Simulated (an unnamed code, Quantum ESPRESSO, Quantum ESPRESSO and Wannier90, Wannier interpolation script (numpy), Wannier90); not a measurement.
## MnPd: anomalous Hall and Nernst conductivities from Wannier functions

Aim: the intrinsic anomalous Hall and Nernst conductivities of MnPd, and how far they are converged.

Program: Quantum ESPRESSO and Wannier90. Level of theory: PBE, plane waves, spinors with spin–orbit coupling; Wannier interpolation. Results are calculated unless marked as measured.

This is a report of a sequence of runs, with most program output left out.

In doubt: a PseudoDojo file used here is known to give poor structures and forces, which bears on pressures, cells, forces and phonons.

## Step 1: The structure

Symmetry: P4/mmm, No. 123, tetragonal system. Conventional cell: a = 2.877 Å, b = 2.877 Å, c = 3.585 Å, α = 90.00°, β = 90.00°, γ = 90.00°. Nearest to Mn lie 8 Pd at 2.71 Å and 4 Mn at 2.88 Å. Nearest to Pd lie 8 Mn at 2.71 Å and 4 Pd at 2.88 Å. Farther neighbours are not listed.

The cell is taken from the Crystallography Open Database. 

## Step 2: SCF on spinors

Without spin–orbit coupling the anomalous Hall conductivity of a collinear magnet vanishes, so the run uses two-component states. It also sets the energy scale for the windows of the Wannier step. With the coupling on, the direction of the moments lowers the symmetry and decides which components may be finite.

Starting order: parallel moments, majority spin along (0.00, 0.00, 1.00).

scf.in

```
&control
  calculation = 'scf', prefix = 'w', outdir = './tmp', pseudo_dir = './pseudo'
/
&system
  ibrav = 0, nat = 2, ntyp = 2
  ecutwfc = 82
  occupations = 'smearing', smearing = 'fd', degauss = 0.003675
  nbnd = 55
  noncolin = .true., lspinorb = .true.
  starting_magnetization(1) = 0.350, angle1(1) = 0.0000, angle2(1) = 0.0000
/
&electrons
  conv_thr = 1e-09, mixing_beta = 0.4, mixing_mode = 'plain', electron_maxstep = 100
/
CELL_PARAMETERS angstrom
 2.87700000 0.00000000 0.00000000
 0.00000000 2.87700000 0.00000000
 0.00000000 0.00000000 3.58500000
ATOMIC_SPECIES
 Mn 1.0 Mn.upf
 Pd 1.0 Pd.upf
ATOMIC_POSITIONS crystal
 Mn 0.00000000 0.00000000 0.00000000
 Pd 0.50000000 0.50000000 0.50000000
K_POINTS automatic
 7 7 6 0 0 0
```

Command:

```console
$ OMP_NUM_THREADS=1 mpirun -n 2 pw.x -nk 2 -in scf.in > scf.out
```

Wall time 78 s (2 MPI ranks of Arm Neoverse V2, shared host).

This step gave:

| Item | Value |
| --- | --- |
| Fermi energy | 17.51 eV |
| magnetization | 0, 0, 4.39 μB |
| absolute magnetization | 4.49 μB |

Spin moment in the sphere by atom:

| atom | x (μB) | y (μB) | z (μB) | size |
| --- | --- | --- | --- | --- |
| Mn1 | 0.00 | 0.00 | 3.94 | 3.94 |
| Pd2 | 0.00 | 0.00 | 0.35 | 0.35 |

The run ends ferromagnetic, in the typed pattern.

## Step 3: Reference path

A path that lies mostly off the mesh serves as the test of the interpolation.

bands.in

```
&control
  calculation = 'bands', prefix = 'w', outdir = './tmp', pseudo_dir = './pseudo', verbosity = 'low'
/
&system
  ibrav = 0, nat = 2, ntyp = 2
  ecutwfc = 82
  occupations = 'smearing', smearing = 'fd', degauss = 0.003675
  nbnd = 55
  noncolin = .true., lspinorb = .true.
  starting_magnetization(1) = 0.350, angle1(1) = 0.0000, angle2(1) = 0.0000
/
&electrons
  conv_thr = 1e-09, mixing_beta = 0.4, mixing_mode = 'plain', electron_maxstep = 100, diago_full_acc = .true.
/
CELL_PARAMETERS angstrom
 2.87700000 0.00000000 0.00000000
 0.00000000 2.87700000 0.00000000
 0.00000000 0.00000000 3.58500000
ATOMIC_SPECIES
 Mn 1.0 Mn.upf
 Pd 1.0 Pd.upf
ATOMIC_POSITIONS crystal
 Mn 0.00000000 0.00000000 0.00000000
 Pd 0.50000000 0.50000000 0.50000000
K_POINTS crystal_b
6
 0.00000000 0.00000000 0.00000000 10
 0.00000000 0.50000000 0.00000000 10
 0.50000000 0.50000000 0.00000000 10
 0.00000000 0.00000000 0.00000000 10
 0.00000000 0.00000000 0.50000000 10
 0.00000000 0.50000000 0.50000000 10
```

Command:

```console
$ OMP_NUM_THREADS=1 mpirun -n 2 pw.x -nk 2 -in bands.in > bands.out
```

Elapsed: 51 s, on 2 MPI ranks; 1.7 min of CPU time.

## Step 4: States on the Wannier mesh

This interface needs every point of a uniform mesh, without symmetry, and many empty states for the outer window.

nscf.in

```
&control
  calculation = 'nscf', prefix = 'w', outdir = './tmp', pseudo_dir = './pseudo', verbosity = 'low'
/
&system
  ibrav = 0, nat = 2, ntyp = 2
  ecutwfc = 82
  occupations = 'smearing', smearing = 'fd', degauss = 0.003675
  nbnd = 90
  noncolin = .true., lspinorb = .true.
  starting_magnetization(1) = 0.350, angle1(1) = 0.0000, angle2(1) = 0.0000
  nosym = .true., noinv = .true.
/
&electrons
  conv_thr = 1e-09, mixing_beta = 0.4, mixing_mode = 'plain', electron_maxstep = 100, diago_full_acc = .true.
/
CELL_PARAMETERS angstrom
 2.87700000 0.00000000 0.00000000
 0.00000000 2.87700000 0.00000000
 0.00000000 0.00000000 3.58500000
ATOMIC_SPECIES
 Mn 1.0 Mn.upf
 Pd 1.0 Pd.upf
ATOMIC_POSITIONS crystal
 Mn 0.00000000 0.00000000 0.00000000
 Pd 0.50000000 0.50000000 0.50000000
K_POINTS crystal
100
 0.0000000000 0.0000000000 0.0000000000 0.01000000
 0.0000000000 0.0000000000 0.2500000000 0.01000000
 0.0000000000 0.0000000000 0.5000000000 0.01000000
 ... (the rest of the uniform mesh)
```

Command:

```console
$ OMP_NUM_THREADS=1 mpirun -n 2 pw.x -nk 2 -in nscf.in > nscf.out
```

The job ended after 3.7 min (2 MPI ranks; 7.4 min of CPU time).

## Step 5: Overlaps, projections and spin matrices

Overlaps between neighbouring points give spreads and the position operator; the spin matrices serve the spin current.

pw2wan.in

```
&inputpp
  outdir = './tmp', prefix = 'w', seedname = 'w'
  write_mmn = .true., write_amn = .true., write_spn = .true., spn_formatted = .true.
/
```

Command:

```console
$ OMP_NUM_THREADS=1 mpirun -n 2 pw2wannier90.x -in pw2wan.in > pw2wannier90.out
```

Wall time 52 s (2 MPI ranks); 1.7 min of CPU time.

## Step 6: Wannier90

The subspace is chosen for smoothness across the zone with the frozen states kept; with no localisation steps the functions are the projections of the trial orbitals on that subspace.

w.win

```
num_wann = 36
num_bands = 74
exclude_bands = 1-16
dis_win_max = 61.93
dis_froz_max = 20.51
dis_num_iter = 100
dis_conv_tol = 1e-7
dis_mix_ratio = 0.8
num_iter = 0
conv_tol = 1e-6
conv_window = 4
num_print_cycles = 50
guiding_centres = true
spinors = true
spn_formatted = true
write_u_matrices = true
begin projections
f=0.000000,0.000000,0.000000:s;p;d
f=0.500000,0.500000,0.500000:s;p;d
end projections
begin unit_cell_cart
ang
 2.87700000 0.00000000 0.00000000
 0.00000000 2.87700000 0.00000000
 0.00000000 0.00000000 3.58500000
end unit_cell_cart
begin atoms_frac
Mn 0.00000000 0.00000000 0.00000000
Pd 0.50000000 0.50000000 0.50000000
end atoms_frac
mp_grid = 5 5 4
begin kpoints
 0.0000000000 0.0000000000 0.0000000000
 0.0000000000 0.0000000000 0.2500000000
 0.0000000000 0.0000000000 0.5000000000
 ... (the rest of the uniform mesh)
end kpoints
```

Command:

```console
$ OMP_NUM_THREADS=1 mpirun -n 2 wannier90.x w > wannier90.out
```

Numbers from this step:

* gauge-invariant spread: 23.87 Å²
* diagonal spread: 4.44e-5 Å²
* off-diagonal spread: 18.16 Å²
* total spread: 42.03 Å²

## Step 7: Check of the interpolation

Before any sum the model is held against the path.

w.win

```
(the same file with)
geninterp = true
```

Command:

```console
$ OMP_NUM_THREADS=1 postw90.x w > geninterp.out
```

Wannier model against the run's bands. The electronic bands at the labelled points (eV, zero at the Fermi level; # counts the bands kept):

| point | #14 | #15 | #16 | #17 | #18 | #19 | #20 | #21 |
| --- | --- | --- | --- | --- | --- | --- | --- | --- |
| Γ | -1.57 | -0.96 | -0.77 | -0.62 | 0.63 | 1.52 | 2.48 | 2.50 |
| halfway | -2.02 | -1.69 | -1.54 | -1.08 | 0.64 | 0.90 | 1.52 | 1.85 |
| X | -2.08 | -1.97 | -1.87 | 0.01 | 0.21 | 0.32 | 0.76 | 1.24 |
| halfway | -1.15 | -1.03 | -0.58 | 0.58 | 0.77 | 0.96 | 1.57 | 1.62 |
| M | -0.56 | -0.38 | 0.96 | 1.01 | 1.17 | 1.55 | 1.75 | 2.48 |
| halfway | -2.05 | -1.97 | -1.49 | -0.60 | 1.15 | 1.18 | 1.36 | 1.66 |
| Γ | -1.57 | -0.96 | -0.77 | -0.62 | 0.63 | 1.52 | 2.48 | 2.50 |
| halfway | -1.52 | -1.36 | -1.20 | -1.18 | 0.29 | 0.52 | 0.81 | 1.97 |
| Z | -1.89 | -1.83 | -1.75 | -1.60 | -1.58 | -1.41 | -0.07 | 1.51 |
| halfway | -1.76 | -1.73 | -1.10 | -1.02 | -0.82 | -0.73 | 0.69 | 1.71 |
| R | -0.74 | -0.74 | -0.47 | -0.07 | 0.11 | 0.27 | 0.43 | 0.97 |

The same for DFT:

| point | #14 | #15 | #16 | #17 | #18 | #19 | #20 | #21 |
| --- | --- | --- | --- | --- | --- | --- | --- | --- |
| Γ | -1.57 | -0.96 | -0.77 | -0.62 | 0.63 | 1.52 | 2.48 | 2.50 |
| X | -2.08 | -1.97 | -1.87 | -0.05 | 0.21 | 0.32 | 0.73 | 1.16 |
| M | -0.56 | -0.38 | 0.96 | 1.04 | 1.20 | 1.51 | 1.70 | 2.48 |
| Γ | -1.57 | -0.96 | -0.77 | -0.62 | 0.63 | 1.52 | 2.48 | 2.50 |
| Z | -1.89 | -1.83 | -1.75 | -1.60 | -1.58 | -1.41 | -0.07 | 1.51 |
| R | -0.74 | -0.74 | -0.51 | -0.13 | 0.04 | 0.21 | 0.43 | 0.96 |

Numbers from this step:

```yaml
miss_along_the_path_near_the_fermi_energy_r_m_s: 0.0185 eV
miss_along_the_path_near_the_fermi_energy_largest: 0.0781 eV
```

## Step 8: Hall conductivity by postw90

postw90 sums the same curvature point by point at zero temperature, here on a coarse mesh as a check of size and sign.

w.win

```
(the same file with)
berry = true
berry_task = ahc
berry_kmesh = 15 15 12
berry_curv_adpt_kmesh = 5
berry_curv_adpt_kmesh_thresh = 200
fermi_energy_min = 16.5058
fermi_energy_max = 18.5058
fermi_energy_step = 0.1
```

Command:

```console
$ OMP_NUM_THREADS=1 mpirun -n 2 postw90.x w > ahc.out
```

T = 0 K, mesh [15, 15, 12]. Table of anomalous Hall conductivity, xy by shift of the Fermi energy, zero at the Fermi energy typed for the model:

| shift of the Fermi energy (eV) | anomalous Hall conductivity, xy (S/cm) |
| --- | --- |
| -1.000 | -1677 |
| -0.900 | -485 |
| -0.800 | -709 |
| -0.700 | -428 |
| -0.600 | -273 |
| -0.500 | -284 |
| -0.400 | -202 |
| -0.300 | -284 |
| -0.200 | -215 |
| -0.100 | -194 |
| 0.000 | -277 |
| 0.100 | -215 |
| 0.200 | -204 |
| 0.300 | -223 |
| 0.400 | -477 |
| 0.500 | -182 |
| 0.600 | -131 |
| 0.700 | -144 |
| 0.800 | 102 |
| 0.900 | 263 |
| 1.000 | -214 |

The scan is centred on the Fermi energy typed for the model. At zero temperature and on this coarse mesh it is a rough check: at zero shift it gives (0, 0, -277) S/cm, and the dense sum at 100 K, made further on, gives (0, 0, -261).

## Step 9: Berry-phase sums

Now the model is summed over the zone. Several meshes show the convergence; the finer ones use the symmetry of the state to skip equivalent points.

A script takes Wannier90's subspace and gauge as they are, with no iterations of its own, and reads the exact spin matrices. Pairs of states closer than 0.02 eV are damped in the spin and orbital sums (the key broadening serves the optics alone). Meshes are rounded to multiples of the Wannier mesh, and the results are averaged over the point group, which imposes its zeros and equalities. The key l_leaves_out drops the listed p shells from the orbital operator. Vectors are given as (σ_yz, σ_zx, σ_xy). The axis is that of the majority spin, which the programs print as a positive magnetization (up less down electrons); the magnetic moment of electrons points against their spin, so papers that count along it give the other sign.

berry.in

```
seed = w
model = wannier90
reduce_mesh = true
fermi_energy = 17.50577
temperature = 100
threads = 2
electrons = 17
moments = 0.000 0.000 3.942  -0.000 0.000 0.348
meshes = 20 20 16  40 40 32  60 60 48
outer_window = 9.31 61.93
frozen_window = 9.31 20.51
l_leaves_out = 2 5  # p shells of the metals
broadening = 0.2
plane = -0.5 -0.5 -0.0  1 0 0  0 1 0
plane_points = 61
node_window = 0.2
node_mesh = 14
```

Command:

```console
$ python berry.py berry.in
```

Elapsed: 68 s, on 2 threads; peak memory 0.45 GiB.

The model follows the run's bands within 1.5 eV of the Fermi energy to 18 meV r.m.s. and 78 meV at worst, inside the 50 and 400 meV that were set as limits.

On the meshes from coarse to fine the Hall conductivity along the spin axis at 100 K reads -304, -247 and -261 S/cm. The last step changes it by about 6 %.

On the meshes from coarse to fine the spin Hall component z:xy at 100 K reads 26, -11 and 4 (hbar/e) S/cm. The value is small, and the last step changes it by about 15.

T = 100 K, mesh [60, 60, 48]. Table of anomalous Hall conductivity, xy by shift of the Fermi energy, zero at the neutral filling:

| shift of the Fermi energy (eV) | anomalous Hall conductivity, xy (S/cm) |
| --- | --- |
| -1.50 | -1098 |
| -1.40 | -2528 |
| -1.30 | -2962 |
| -1.20 | -2458 |
| -1.10 | -1559 |
| -1.00 | -1507 |
| -0.90 | -1052 |
| -0.80 | -548 |
| -0.65 | -182 |
| -0.55 | -308 |
| -0.45 | -142 |
| -0.35 | -315 |
| -0.25 | 873 |
| -0.15 | -342 |
| -0.05 | -468 |
| 0.00 | -261 |
| 0.05 | -102 |
| 0.15 | -307 |
| 0.25 | -231 |
| 0.35 | -422 |
| 0.45 | -399 |
| 0.55 | -462 |
| 0.65 | -668 |
| 0.80 | 82.1 |
| 0.90 | 285 |
| 1.00 | -251 |
| 1.10 | -403 |
| 1.20 | -90.6 |
| 1.30 | 89.5 |
| 1.40 | -135 |
| 1.50 | -240 |

T = 100 K, mesh [60, 60, 48]. Spin Hall conductivity, z:xy against shift of the Fermi energy, zero at the neutral filling:

| shift of the Fermi energy (eV) | spin Hall conductivity, z:xy ((hbar/e) S/cm) |
| --- | --- |
| -1.50 | 565 |
| -1.40 | 831 |
| -1.35 | 1019 |
| -1.25 | 999 |
| -1.20 | 850 |
| -1.10 | 808 |
| -1.00 | 926 |
| -0.95 | 916 |
| -0.85 | 741 |
| -0.75 | 398 |
| -0.70 | 338 |
| -0.60 | 233 |
| -0.55 | 195 |
| -0.45 | 79.1 |
| -0.35 | 93.2 |
| -0.30 | 80.1 |
| -0.20 | 50.7 |
| -0.10 | 22.7 |
| -0.05 | 23.5 |
| 0.00 | 4.4 |
| 0.05 | -23.4 |
| 0.10 | -0.3 |
| 0.20 | -20.1 |
| 0.30 | 3.6 |
| 0.35 | 32 |
| 0.45 | 26.1 |
| 0.55 | -0.3 |
| 0.60 | 17.3 |
| 0.70 | -102 |
| 0.75 | -11.3 |
| 0.85 | 493 |
| 0.95 | 272 |
| 1.00 | 114 |
| 1.10 | 76 |
| 1.20 | -9.1 |
| 1.25 | 50 |
| 1.35 | 38.3 |
| 1.40 | 30.1 |
| 1.50 | -11.7 |

Sign(Ω) log10(1 + |Ω|/Å²), Ω along z of the filled states over k along [1.0, 0.0, 0.0] and k along [0.0, 1.0, 0.0].

Ten even steps from '_' (-0.091) to '@' (0.312), each cell a mean:
```
::....::--++@@##****++==----____----==++****##@@++--::....::
__--++--****==------::::::..____..::::::------==****--++--__
::++..------::::::::::::::........::::::::::::::------..++::
--##++--::::::::::::::::::::::::::::::::::::::::::::--++##--
%%##--::::::::::::::::::::::::::::::::::::::::::::::::--##%%
##++--::::::::::::::::::::::::::::::::::::::::::::::::--++##
**++--::::::::::::::::::::::::::::::::::::::::::::::::--++**
++--::::::::::::::::::::::::::::::::::::::::::::::::::::--++
==--::::::::::::::::::::::::::::::::::::::::::::::::::::--==
==::....::::::::::::::::............::::::::::::::::....::==
..__....::::::::::::::::............::::::::::::::::....__..
..__....::::::::::::::::............::::::::::::::::....__..
==::....::::::::::::::::............::::::::::::::::....::==
==--::::::::::::::::::::::::::::::::::::::::::::::::::::--==
++--::::::::::::::::::::::::::::::::::::::::::::::::::::--++
**++--::::::::::::::::::::::::::::::::::::::::::::::::--++**
##++--::::::::::::::::::::::::::::::::::::::::::::::::--++##
%%##--::::::::::::::::::::::::::::::::::::::::::::::::--##%%
--##++--::::::::::::::::::::::::::::::::::::::::::::--++##--
::++..------::::::::::::::........::::::::::::::------..++::
__--++--****==------::::::..____..::::::------==****--++--__
::....::--++@@##****++==----____----==++****##@@++--::....::
```
Columns: k along [1.0, 0.0, 0.0] from -0.5 to 0.5; rows upwards: k along [0.0, 1.0, 0.0] from -0.5 to 0.5.

Touching points found near the Fermi energy:

| k1 | k2 | k3 | lower band of the model | E - EF (eV) | Chern number (0: line or unresolved) |
| --- | --- | --- | --- | --- | --- |
| 0.4495 | -0.3619 | 0 | 16 | 0.115 | 0 |
| -0.3619 | 0.4495 | 0 | 16 | 0.115 | 0 |
| 0.5 | 0 | -0.4183 | 17 | 0.002 | -1 |
| 0 | 0.5 | -0.4183 | 17 | 0.002 | -1 |
| 0 | -0.5 | 0.4183 | 17 | 0.002 | 1 |
| -0.5 | 0 | 0.4183 | 17 | 0.002 | 1 |
| -0.0312 | -0.4517 | 0.5 | 17 | -0.177 | 0 |
| -0.4517 | -0.0312 | 0.5 | 17 | -0.177 | 0 |

Lorentzian half width 0.2 eV; sound only where both levels lie in the frozen window. Interband conductivity against photon energy:

| photon energy (eV) | Re xx = Re yy (S/cm) | Re zz (S/cm) | Re xy (S/cm) | Im xy (S/cm) |
| --- | --- | --- | --- | --- |
| 0.0000 | 1752 | 2018 | -193 | 0 |
| 0.2500 | 1833 | 1476 | -168 | -53 |
| 0.5000 | 2467 | 1132 | -139 | -80 |
| 0.7500 | 3020 | 1106 | -110 | -84 |
| 1.0000 | 3199 | 1453 | -109 | -88 |
| 1.2500 | 3426 | 1992 | -98 | -118 |
| 1.5000 | 3491 | 2473 | -70 | -139 |
| 1.7500 | 3583 | 2685 | -37 | -151 |
| 2.0000 | 3791 | 2764 | 6 | -158 |
| 2.2500 | 4251 | 2984 | 44 | -136 |
| 2.5000 | 4730 | 3298 | 66 | -131 |
| 2.7500 | 4978 | 3788 | 125 | -114 |
| 3.0000 | 5104 | 4333 | 167 | -48 |
| 3.2500 | 5240 | 4775 | 177 | 35 |
| 3.5000 | 5401 | 5231 | 149 | 125 |
| 3.7500 | 5341 | 5932 | 53 | 215 |
| 4.0000 | 5144 | 6684 | -94 | 199 |
| 4.2500 | 4845 | 7301 | -171 | 120 |
| 4.5000 | 4554 | 6961 | -223 | 38 |
| 4.7500 | 4384 | 5653 | -229 | -106 |
| 5.0000 | 4165 | 4688 | -115 | -184 |
| 5.2500 | 3973 | 4104 | -28 | -184 |
| 5.5000 | 3661 | 3606 | 35 | -152 |
| 5.7500 | 3311 | 3203 | 60 | -111 |
| 6.0000 | 2929 | 2871 | 73 | -79 |

## Step 10: Spin Hall conductivity by postw90

postw90 gives one component by its own formula, as a check of size and sign.

w.win

```
(the same file with)
berry = true
berry_task = shc
shc_method = qiao
berry_kmesh = 15 15 12
shc_alpha = 3
shc_beta = 1
shc_gamma = 2
kubo_adpt_smr = false
kubo_smr_fixed_en_width = 0.1
fermi_energy_min = 16.5058
fermi_energy_max = 18.5058
fermi_energy_step = 0.1
```

Command:

```console
$ OMP_NUM_THREADS=1 mpirun -n 2 postw90.x w > shc.out
```

The component asked for, y:zx, has its spin off the axis of the moments.

T = 0 K, mesh [15, 15, 12]. Table of spin Hall conductivity, y:zx by shift of the Fermi energy, zero at the Fermi energy typed for the model:

| shift of the Fermi energy (eV) | spin Hall conductivity, y:zx ((hbar/e) S/cm) |
| --- | --- |
| -1.000 | 395 |
| -0.900 | 470 |
| -0.800 | 315 |
| -0.700 | 291 |
| -0.600 | 201 |
| -0.500 | 73.4 |
| -0.400 | 56.1 |
| -0.300 | 22.5 |
| -0.200 | 52.8 |
| -0.100 | 29.7 |
| 0.000 | -41.2 |
| 0.100 | -44.8 |
| 0.200 | -5.6 |
| 0.300 | -7.7 |
| 0.400 | -28 |
| 0.500 | 34 |
| 0.600 | 25.8 |
| 0.700 | 229 |
| 0.800 | 236 |
| 0.900 | 321 |
| 1.000 | 145 |

The scan is centred on the Fermi energy typed for the model. At zero temperature and on this coarse mesh it is a rough check: at zero shift it gives -41.2, and the dense sum at 100 K gave 12.1 for this component. The two also damp close pairs of states differently (0.1 and 0.02 eV), which matters where spin–orbit splittings are that small.

## Step 11: A check by hand

The volume an atom is 14.84 Å³, and its cube root, d = 2.46 Å, serves as a length scale. One conductance quantum over that length gives (e²/h)/d = 3.874×10⁻⁵ S / 2.46×10⁻⁸ cm = 1575 S/cm. The computed -261 S/cm is -0.17 of that. For a sample with a resistivity of 50 μΩ cm (σ = 2×10⁴ S/cm, a value assumed for the example) the Hall angle would be -261/20000 = -1.3 %.

## Step 12: What came out

* state: ferromagnetic
* anomalous Hall conductivity at 100 K (yz, zx, xy): 0, 0, -261 S/cm
* anomalous Nernst conductivity at 100 K: 0, 0, -1.3 A/(m K), in doubt
* spin Hall conductivity z:xy (spin:current,field) at 100 K: 4 (hbar/e) S/cm
* Wannier functions: 36, miss along the path 18 meV r.m.s. near the Fermi energy

**Reading.** At 100 K the intrinsic Hall conductivity along the spin axis is -261 S/cm. The spin Hall conductivity z:xy is 4 (hbar/e) S/cm (in doubt, see below). In doubt: the Nernst value (not converged in the mesh) and the spin Hall value (its sign changes between the meshes; on the coarsest mesh the averaging over the point group removed a part that isn't small against it). A shift of the Fermi energy by ±0.1 eV moves the largest component between -468 and -102 S/cm, so doping, disorder or another functional can change it much. The curvature on the map reaches about 1.8 Å². The search found 4 touching points with a Chern number within 0.2 eV of the Fermi energy; their charges sum to +0. In the results only the spin Hall component with the spin along the moments is given; where spin–orbit splittings are small, it also hangs on the damping of close pairs (0.02 eV here). Only the intrinsic part is computed; wherever there are carriers, scattering adds side-jump and skew parts of either sign. The typed magnetic state was kept; it was not shown to be the lowest, and a real sample may order otherwise.

[Logs and program files are shortened in this print: banners, set-up blocks, solver, clock and traceback lines can be left out without a mark of their own.]

[Logs are printed without paths, hosts, clocks, repeated set-up lines and the standing remarks that a program may print on its own settings, such as how far it seeks lower states.]

[Hosts, paths, dates, database ids (printed as entryN), source tags and the programs' standing remarks are cut or masked in the printed files.]

[Where a cell is said to come from a database of computed structures, the database is the Materials Project.]

[Lattice constants of own cells that a recipe calls measured were typed without a cited source.]

[This study's Quantum ESPRESSO runs used version 7.5.]
